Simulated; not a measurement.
## Bands by layer and vacuum level of bilayer T-MnCl2

Wanted: the bands by layer, the work function or ionisation potential, and valence spectra of bilayer T-MnCl2.

Program: an electronic-structure code. Level of theory: DFT, r2SCAN, plane-wave PAW, default files, scalar-relativistic. Results are calculated unless marked as measured.

The database entry behind the starting cell has ideal inner coordinates that were not refined, so it need not match the best structure at ambient conditions.

## 1. The starting structure

The structure is trigonal, space group R-3m (No. 166). Conventional cell: a = 3.686 Å, b = 3.686 Å, c = 17.470 Å, α = 90.00°, β = 90.00°, γ = 120.00°. Nearest to Mn lie 6 Cl at 2.58 Å. Nearest to Cl lie 3 Mn at 2.58 Å. Farther neighbours and most contacts between anions are not listed.

## 2. The crystal that the slab is cut from

The crystal itself, as given and without relaxation, is the reference for what the surface changes.

Contents of input.yaml:

```yaml
crystal:
  lattice:
    - [1.843, 1.0640565461, 5.8233333333]
    - [-1.843, 1.0640565461, 5.8233333333]
    - [0.0, -2.1281130922, 5.8233333333]
  atoms:
    - { symbol: Mn, position: [0.0, 0.0, 0.0], spin: 4.0 }
    - { symbol: Cl, position: [0.75, 0.75, 0.75] }
    - { symbol: Cl, position: [0.25, 0.25, 0.25] }
magnetization:
  spin_polarized: true
kpoints:
  mp_grid: { grid: [10, 10, 10] }
scf:
  occupations: { method: fermi_dirac, width: 0.02 }
  n_extra_bands: 12
hamiltonian:
  xc: r2scan
  pseudopotentials: { kind: paw }
output:
  forces: true
  stress: true
  efg: { contact_densities: true }
  dos:
    projected: true
    de: 0.05
    e_range: [-30, 12]
    nscf_kmesh: { grid: [12, 12, 12] }
```

Run with:

```sh
$ dft run input.yaml --threads 4 --pin off --max-ram 12288MiB --backend cpu --events-out ev --progress --plain --runs-dir out
```

Numbers of over 12 decimals in the logs are rounded to 6 here.

Log:

```text
basis.fft_grid_basis auto: the FFT boxes are laid along the combinations [[1, 0, -1], [0, 1, -1], [0, 0, 1]] of the cell's own vectors, 3.686, 3.686 and 6.200 Å long. The dense box has 27×27×48 points. Along the cell's own vectors, as sized, it would have 48×48×48, 3.16 times as many. Of the 12 symmetry operations that the crystal satisfies within crystal.symmetry.tolerance (time reversal apart; of a slab, those that [...]
scf.n_extra_bands = 12 over 15 filled bands (N_el = 29.0): the run solves 27 bands
Engine: dft, x86_64-unknown-linux-gnu
Pseudopotentials: kind: paw
Pseudopotential: Mn, paw, valence charge 15, recommended cutoff 500 eV (meta_gga), Mn.paw
Pseudopotential: Cl, paw, valence charge 7, recommended cutoff 500 eV (meta_gga), Cl.paw
Functional definition: r2SCAN
  parameter k0 = 0.174
  parameter k1 = 0.065
  parameter a1 = 4.9479
  exchange = r2scan_x(k0 = k0, k1 = k1, a1 = a1)
  correlation = r2scan_c
Crystal: 3 atoms, lattice volume = 68.519 Å³
Basis set: ecut = 500 eV, 1761 PW (Γ), FFT grids on a1−a3, a2−a3, a3, exchange–correlation on 108×108×192 points (64 copies of the dense FFT grid, shifted against one another)
Bands: 27, of which v1, the nominal top of the filled ones, is band 15 counted from 1 (14 counted from 0)
Symmetry: 12 space group operations
Space group: R-3m (ITA 166), of the structure as read, at distance tolerance 4.1e-5 Å
Magnetic group: BNS 166.97 (UNI 1327), of the structure as read, at distance tolerance 4.1e-5 Å
k-points: 116 of 1000
Non-local potential: Mn, projectors of the file, l = 0: 3, l = 1: 2, l = 2: 3, l = 3: 1
Non-local potential: Cl, projectors of the file, l = 0: 2, l = 1: 2, l = 2: 2
PAW form: soft (Blöchl's): semilocal exchange-correlation on the pseudo side does not see the compensation charge
PAW frozen core: Mn, regenerated for the run's functional (the file was generated under x = pbe(κ = 0.804, μ = 0.219515), c = pbe(β = 0.066725))
PAW frozen core: Cl, regenerated for the run's functional (the file was generated under x = pbe(κ = 0.804, μ = 0.219515), c = pbe(β = 0.066725))
PAW one-centre angular grid: Mn, 590 points (default); XC on 160 Gauss nodes
PAW one-centre angular grid: Cl, 302 points (default); XC on 160 Gauss nodes
Initial density: superposition of atomic densities (chi_scale 0.1, normalization cell, long waves kept (reshape's long-wave potential 0.22 eV rms))
Starting moments: Σ|m| = 4 μB on 1 of 3 sites
Initial wavefunctions: pseudopotential atomic-orbital guess
Functional: x = r2scan, c = r2scan; τ floored in thin density (d = 2e-4 eV/Å³)
SCF iter   1: F=—  HF=-6078.590518 eV  |F-HF|=—  |Δ(HF+E_count)|=         —  Δρ=1.10e-1 (↑1.10e-1 ↓5.31e-2)  dr2=2.21e1  dr2_τ=5.88e-2  dr2_m=8.79e-1  M=4.948 μB ∫|m|=4.948 μB  β_m=1.00  ethr=3.10e-3  ⟨swp⟩=6.0  Hψ=29577  notcnv=0  defer=66
Mixer restart at iter 1: flushing history
preconditioner: auto → Kerker (q_TF=auto, 2.364 Å⁻¹)  [metal: Δε(μ)=0.008 eV  Ē_g=14.145 eV  σ=0.020 eV  W_gap=0.11  n_scr=16 (ndim 8)  ℏωp=20.6 eV  f_vac=0.044  D(μ)=1.95/eV (n_scr^D=16)]
spin=Collinear: Kerker preconditioning applied to the charge; magnetization (m = ρ↑ − ρ↓) channel mixes plain (no charge-response kernel on spin).
SCF iter   2: F=—  HF=-6076.373917 eV  |F-HF|=—  |Δ(HF+E_count)|=    2.22e0  Δρ=3.91e-2 (↑3.91e-2 ↓2.90e-2)  dr2=6.15e0  dr2_τ=3.98e-2  dr2_m=2.53e-2  M=5.000 μB ∫|m|=5.006 μB  β_m=1.00  ethr=3.10e-3  ⟨swp⟩=3.1  Hψ=14722  notcnv=0  defer=1099  κ⁻¹=1.0e0(r=1)
preconditioner: auto → none  [insulator: Δε(μ)=1.156 eV  Ē_g=14.266 eV  σ=0.020 eV  W_gap=1.00  n_scr=16 (ndim 8)  ℏωp=20.6 eV  f_vac=0.035  D(μ)=0.00/eV (n_scr^D=0)  ε∞_Penn≈3.1]
SCF iter   3: F=—  HF=-6075.455699 eV  |F-HF|=—  |Δ(HF+E_count)|=   9.18e-1  Δρ=1.24e-2 (↑1.24e-2 ↓9.59e-3)  dr2=1.89e-1  dr2_τ=4.36e-3  dr2_m=1.78e-2  M=5.000 μB ∫|m|=5.011 μB  β_m=1.00  ethr=3.10e-3  ⟨swp⟩=3.2  Hψ=13716  notcnv=0  defer=1131  κ⁻¹=5.3e-2(r=2)
SCF iter   4: F=—  HF=-6075.537844 eV  |F-HF|=—  |Δ(HF+E_count)|=         —  Δρ=7.38e-3 (↑5.33e-3 ↓7.38e-3)  dr2=4.18e-2  dr2_τ=1.68e-3  dr2_m=5.32e-3  M=5.000 μB ∫|m|=5.003 μB  β_m=1.00  ethr=6.53e-4  ⟨swp⟩=2.2  Hψ=11810  notcnv=0  defer=1368
Mixer restart at iter 4: flushing history
SCF iter   5: F=—  HF=-6075.630525 eV  |F-HF|=—  |Δ(HF+E_count)|=   9.27e-2  Δρ=4.81e-3 (↑3.55e-3 ↓4.81e-3)  dr2=1.70e-2  dr2_τ=6.88e-4  dr2_m=7.73e-4  M=5.000 μB ∫|m|=5.002 μB  β_m=1.00  ethr=1.44e-4  ⟨swp⟩=2.0  Hψ=8878  notcnv=0  defer=1368  κ⁻¹=1.0e0(r=1)
SCF iter   6: F=—  HF=-6075.728407 eV  |F-HF|=—  |Δ(HF+E_count)|=   9.79e-2  Δρ=2.96e-3 (↑2.06e-3 ↓2.96e-3)  dr2=7.99e-3  dr2_τ=2.13e-4  dr2_m=3.20e-4  M=5.000 μB ∫|m|=5.001 μB  β_m=1.00  ethr=5.87e-5  ⟨swp⟩=2.0  Hψ=10938  notcnv=0  defer=1372  κ⁻¹=9.3e-2(r=2)
SCF iter   7: F=—  HF=-6075.813621 eV  |F-HF|=—  |Δ(HF+E_count)|=   8.52e-2  Δρ=9.88e-4 (↑8.25e-4 ↓9.88e-4)  dr2=1.94e-3  dr2_τ=1.58e-5  dr2_m=1.32e-5  M=5.000 μB ∫|m|=5.001 μB  β_m=1.00  ethr=2.76e-5  ⟨swp⟩=2.5  Hψ=11320  notcnv=0  defer=1372  κ⁻¹=1.4e-2(r=3)
SCF iter   8: F=—  HF=-6075.833253 eV  |F-HF|=—  |Δ(HF+E_count)|=   1.96e-2  Δρ=5.04e-4 (↑3.82e-4 ↓5.04e-4)  dr2=3.88e-4  dr2_τ=4.31e-6  dr2_m=8.11e-6  M=5.000 μB ∫|m|=5.001 μB  β_m=1.00  ethr=6.70e-6  ⟨swp⟩=2.0  Hψ=11365  notcnv=0  defer=1372  κ⁻¹=3.7e-3(r=4)
SCF iter   9: F=—  HF=-6075.836554 eV  |F-HF|=—  |Δ(HF+E_count)|=   3.30e-3  Δρ=2.05e-4 (↑1.86e-4 ↓2.05e-4)  dr2=6.50e-5  dr2_τ=9.37e-7  dr2_m=2.04e-6  M=5.000 μB ∫|m|=5.001 μB  β_m=1.00  ethr=1.34e-6  ⟨swp⟩=2.0  Hψ=11566  notcnv=0  defer=1372  κ⁻¹=1.3e-3(r=5)
SCF iter  10: F=—  HF=-6075.836765 eV  |F-HF|=—  |Δ(HF+E_count)|=   2.12e-4  Δρ=4.77e-5 (↑4.77e-5 ↓4.55e-5)  dr2=2.60e-6  dr2_τ=7.10e-8  dr2_m=1.36e-7  M=5.000 μB ∫|m|=5.001 μB  β_m=1.00  ethr=2.24e-7  ⟨swp⟩=2.0  Hψ=8812  notcnv=0  defer=1372  κ⁻¹=6.1e-5(r=6)
SCF iter  11: F=—  HF=-6075.836765 eV  |F-HF|=—  |Δ(HF+E_count)|=   2.00e-7  Δρ=2.62e-5 (↑1.70e-5 ↓2.62e-5)  dr2=6.59e-7  dr2_τ=1.87e-8  dr2_m=2.20e-8  M=5.000 μB ∫|m|=5.001 μB  β_m=1.00  ethr=8.95e-9  ⟨swp⟩=2.0  Hψ=9622  notcnv=0  defer=1372  κ⁻¹=1.4e-5(r=7)
SCF iter  12: F=—  HF=-6075.836768 eV  |F-HF|=—  |Δ(HF+E_count)|=   3.11e-6  Δρ=7.52e-6 (↑7.52e-6 ↓6.36e-6)  dr2=7.81e-8  dr2_τ=1.19e-9  dr2_m=8.09e-10  M=5.000 μB ∫|m|=5.001 μB  β_m=1.00  ethr=2.27e-9  ⟨swp⟩=2.4  Hψ=9880  notcnv=0  defer=1372  κ⁻¹=1.9e-6(r=8)
SCF iter  13: F=—  HF=-6075.836769 eV  |F-HF|=—  |Δ(HF+E_count)|=   8.35e-7  Δρ=4.57e-6 (↑4.57e-6 ↓3.09e-6)  dr2=2.42e-8  dr2_τ=3.67e-10  dr2_m=6.14e-10  M=5.000 μB ∫|m|=5.001 μB  β_m=1.00  ethr=2.69e-10  ⟨swp⟩=2.0  Hψ=9593  notcnv=0  defer=1372  κ⁻¹=5.4e-7(r=8)
SCF iter  14: F=—  HF=-6075.836769 eV  |F-HF|=—  |Δ(HF+E_count)|=   3.42e-7  Δρ=1.40e-6 (↑1.40e-6 ↓1.04e-6)  dr2=2.76e-9  dr2_τ=6.21e-11  dr2_m=9.76e-11  M=5.000 μB ∫|m|=5.001 μB  β_m=1.00  ethr=8.36e-11  ⟨swp⟩=2.0  Hψ=9628  notcnv=0  defer=1372  κ⁻¹=6.6e-8(r=8)
SCF iter  15: F=-6075.836769 eV  HF=-6075.836769 eV  |F-HF|=5.69e-10  |Δ(HF+E_count)|=   1.31e-9  Δρ=6.68e-7 (↑5.23e-7 ↓6.68e-7)  dr2=1.50e-9  dr2_τ=1.29e-11  dr2_m=1.32e-11  M=5.000 μB ∫|m|=5.001 μB  ethr=9.51e-12  ⟨swp⟩=7.6  Hψ=33193  notcnv=0
SCF 1 converged in 15 iterations: F = -6075.836769 eV  dr2 = 1.50e-9
  greatest PAW one-centre occupation: 1.006 electrons in one spin orbital (limit 2), on the Mn atom at site 0 (counted from 0), in its partial waves of l = 1
this state was not tested for a lower state beside it, because the mixer in use, unlike msr1, does not test its closes by its own steps (another_mixer; see scf.mixing.algorithm and scf.lower_state_search)
NSCF: frozen V_eff on 189 k-points
SCF converged after 15 iterations
Magnetization: 5.0000 μB (17.0000 up, 12.0000 down)
Absolute magnetization: 5.0012 μB (∫|ρ↑−ρ↓|, with the PAW one-centre terms)
Spin contamination: 0.0069 ħ² per cell (⟨S²⟩ above its minimum at these occupations)
Per-site moments (μB) at R_I (Å): [(4.495144, 1.063604), (0.095176, 1.063604), (0.095176, 1.063604)]
Free energy (F): -6075.836769 eV
Harris-Foulkes:  -6075.836769 eV  (|F-HF|=5.69e-10)
Internal energy: -6075.836769 eV  (E = F + TS)
E sigma→0 (E₀):  -6075.836769 eV
Fermi energy:    5.668711 eV
--- Per-component energies (eV) ---
  E_band       = -434.682205
  E_kinetic    = 618.454297
  E_local      = -3515.631076  (includes V_loc(G=0)·N_el)
  E_nonlocal   = 314.138316
  E_hartree    = 1434.386113
  E_xc         = -313.897849
  E_vxc        = -424.516978  (∫ρ·V_xc dr)
  E_paw        = -2653.232867  (= ΣΔE_a)
  E_vpaw       = -320.574196  (= ΣTr[D̂ρ^β])
  E_aug_tail   = 0.000070  (compensation charges beyond the density's cutoff)
  E_vtau       = 24.673423  (kinetic-family band-sum trace: ∫τ·v_τ [+ j·A + Jᵃ·Aᵃ] dr)
  E_ewald      = -1959.497915
  E_core_change = -0.555857  (= ΣΔE_core)
  E_smearing   = -0.000000  (= −TS)
  E_closure    = -0.000000  (closes the sum)
  Σ components = -6075.836769   (vs F -6075.836769, Δ=0.00e0)
--- Forces (eV/Å), atoms counted from 1 ---
  atom   1  Mn    -0.00000000     0.00000000     0.00000000
  atom   2  Cl     0.00000000    -0.00000000    -0.56335949
  atom   3  Cl     0.00000000     0.00000000     0.56335949
  max |Σ_I F_I| component: 3.29e-32 eV/Å
--- Stress (GPa, compression-positive) ---
       -1.280749       0.000000       0.000000
        0.000000      -1.280749      -0.000000
        0.000000      -0.000000      -2.186376
  P = ⅓ Tr σ = -1.5826 GPa (-15.826 kbar)
--- PAW observables at the nuclei: V_zz in 10²¹ V/m², potentials from the cell's mean, atoms counted from 1 ---
  atom   1  Mn V_zz =    +0.284454   η = 0.0000   by run symmetry: allowed
            electrostatic potential = -3024.186450 V   contact ρ = 87686.316335 e/Å³   contact ρ_s (e/Å³): all electrons -3.123096, valence +7.156518
  atom   2  Cl V_zz =    -1.201878   η = 0.0000   by run symmetry: allowed
            electrostatic potential = -1773.830149 V   contact ρ = 24061.529763 e/Å³   contact ρ_s (e/Å³): all electrons +1.309584, valence +1.224898
  atom   3  Cl V_zz =    -1.201878   η = 0.0000   by run symmetry: allowed
            electrostatic potential = -1773.830149 V   contact ρ = 24061.529763 e/Å³   contact ρ_s (e/Å³): all electrons +1.309584, valence +1.224898
--- Band table (eV; the first three rows and the last of 232) ---
  k-point 0 ↑: bands = [... 11 lower, 2.4302, 2.5442, 2.5442, 2.7904, 4.1332, 4.1332, 8.2999, 10.3034, ... 8 higher]
  k-point 1 ↑: bands = [... 11 lower, 2.2627, 2.5977, 2.6348, 2.7378, 4.0154, 4.0883, 8.6821, 10.6933, ... 8 higher]
  k-point 2 ↑: bands = [... 11 lower, 2.1727, 2.3373, 2.6983, 2.7136, 3.8598, 4.0064, 9.5063, 11.4423, ... 8 higher]
  k-point 115 ↓: bands = [... 11 lower, 2.5620, 7.6534, 7.6534, 7.7539, 8.5759, 8.5759, 10.8726, 11.0926, ... 8 higher]
```

The job ended after 15 s (4 threads of Intel Xeon 6975P-C (Granite Rapids), shared host; peak memory 0.93 GiB).

In the SCF lines HF is the Harris–Foulkes energy and dr2 the Hartree energy of the density residual, in eV; the loop may stop once dr2 is under the threshold and the program's other checks hold. Hψ counts applications of the Hamiltonian.

Numbers from this step:

- free energy: -6075.8368 eV
- Fermi energy: 5.669 eV
- magnetization: 5.000 μB
- absolute magnetization: 5.001 μB
- site moments: 4.495, 0.09518, 0.09518 μB
- symmetry operations: 12
- pressure: -1.583 GPa
- gap on the k-mesh: 2.865 eV
- zero of energy: valence-band maximum
- share of occupied states in no projected shell: 0.0065 of the occupied states in the window

The DOS has structure finer than the step of the table below, so its rows give means over 2 eV, whole bins alone (the curve runs from -17.2 to 12.9 eV). Peaks (eV: height): total -14.9: 9.66, -3.7: 7.47, -2.0: 8.33, 4.0: 7.18; Cl 3p -3.7: 4.29, -2.6: 5.02, -1.7: 2.73, -0.2: 2.88; Mn 3d -2.0: 5.12, -1.7: 3.74, 4.0: 6.96, 4.3: 4.45; Mn 4s -15.3: 0.258, -4.5: 0.328, 5.8: 1.02, 7.4: 0.646; Mn 4p* 9.7: 3.27, 10.6: 3.83, 11.2: 3.13, 12.5: 2.48.

* holds the states left over by the projection beside any projected weight of its own. DOS against E, zero at the valence-band maximum; means over each step; values in states/eV/cell:

```tsv
E (eV)	total	Cl 3p	Mn 3d	Mn 4s	Mn 4p*	Cl 3s
-16	0.756	0.00457	0.00427	0.0645	3.7e-4	0.681
-14	1.24	0.00536	0.0206	0.0122	6.0e-4	1.20
-12	0	0	0	0	0	0
-10	0	0	0	0	0	0
-8	0	0	0	0	0	0
-6	0.0168	0.0120	0.00215	0.00247	7.3e-5	1.2e-4
-4	3.29	2.40	0.692	0.140	0.0321	0.0335
-2	4.19	2.67	1.45	0.0188	0.0344	0.0116
0	1.000	0.513	0.474	3.4e-4	0.00615	0.00600
2	0.0267	6.7e-4	0.0237	1.4e-4	0.00220	2.2e-5
4	2.50	0.144	2.25	0.0208	0.0705	0.0137
6	0.749	0.118	0.00221	0.394	0.204	0.0310
8	1.71	0.0754	0.00999	0.241	1.37	0.0135
10	2.83	0.0268	0.0290	0.0357	2.74	0.00138
```

Recipe: projected DOS times atomic cross section and asymmetry factor (unpolarised light, 45° from the beam), occupied states only, Fermi edge at 300 K, a Lorentzian width of 0.1 eV growing by 0 eV per eV of binding energy, and a resolution of 0.6 eV. Curves are cut 10 eV under the photon energy, above any shell that the free atom's threshold puts out of reach, or at the lower edge of the window: 11.2 eV at 21.2 eV, 17.2 eV at 100 eV, 17.2 eV at 150 eV, 17.2 eV at 1486.7 eV and 17.2 eV at 9251.7 eV. Matrix elements of the solid and inelastic losses aren't modelled, nor non-dipole terms, which matter above 3 keV.

Share of each shell in the spectrum's area (%), by photon energy:

```tsv
shell	21.2 eV	100 eV	150 eV	1486.7 eV	9251.7 eV
Mn 4s	0.0	0.2	0.2	1.2	3.4
Mn 3d	20.7	65.3	58.8	15.4	1.6
Cl 3s	0.0	7.6	9.1	41.5	78.0
Cl 3p	79.3	26.9	31.9	41.8	16.9
```

Cross sections used, in Mb an electron:

```tsv
shell	21.2 eV	100 eV	150 eV	1486.7 eV	9251.7 eV
Mn 4s	0.060	0.025	0.014	3.0e-4	4.9e-6
Mn 3d	1.2	0.71	0.32	2.8e-4	1.6e-7
Cl 3s	-	0.13	0.079	0.0012	1.4e-5
Cl 3p	2.7	0.15	0.088	3.8e-4	8.2e-7
```

This run is spin-polarised, with a net moment of 5.00 μB a cell.

(Continued in part 2 of 4.)

[Logs are printed without paths, hosts, clocks, repeated set-up lines and the standing remarks that a program may print on its own settings, such as how far it seeks lower states.]

[Hosts, paths, dates, database ids (printed as entryN), source tags and the programs' standing remarks are cut or masked in the printed files.]

[Maps of the electrostatic potential energy from the program leave out the sawtooth potential of an applied field or a dipole correction, so their vacuum need not be flat; work functions include it.]
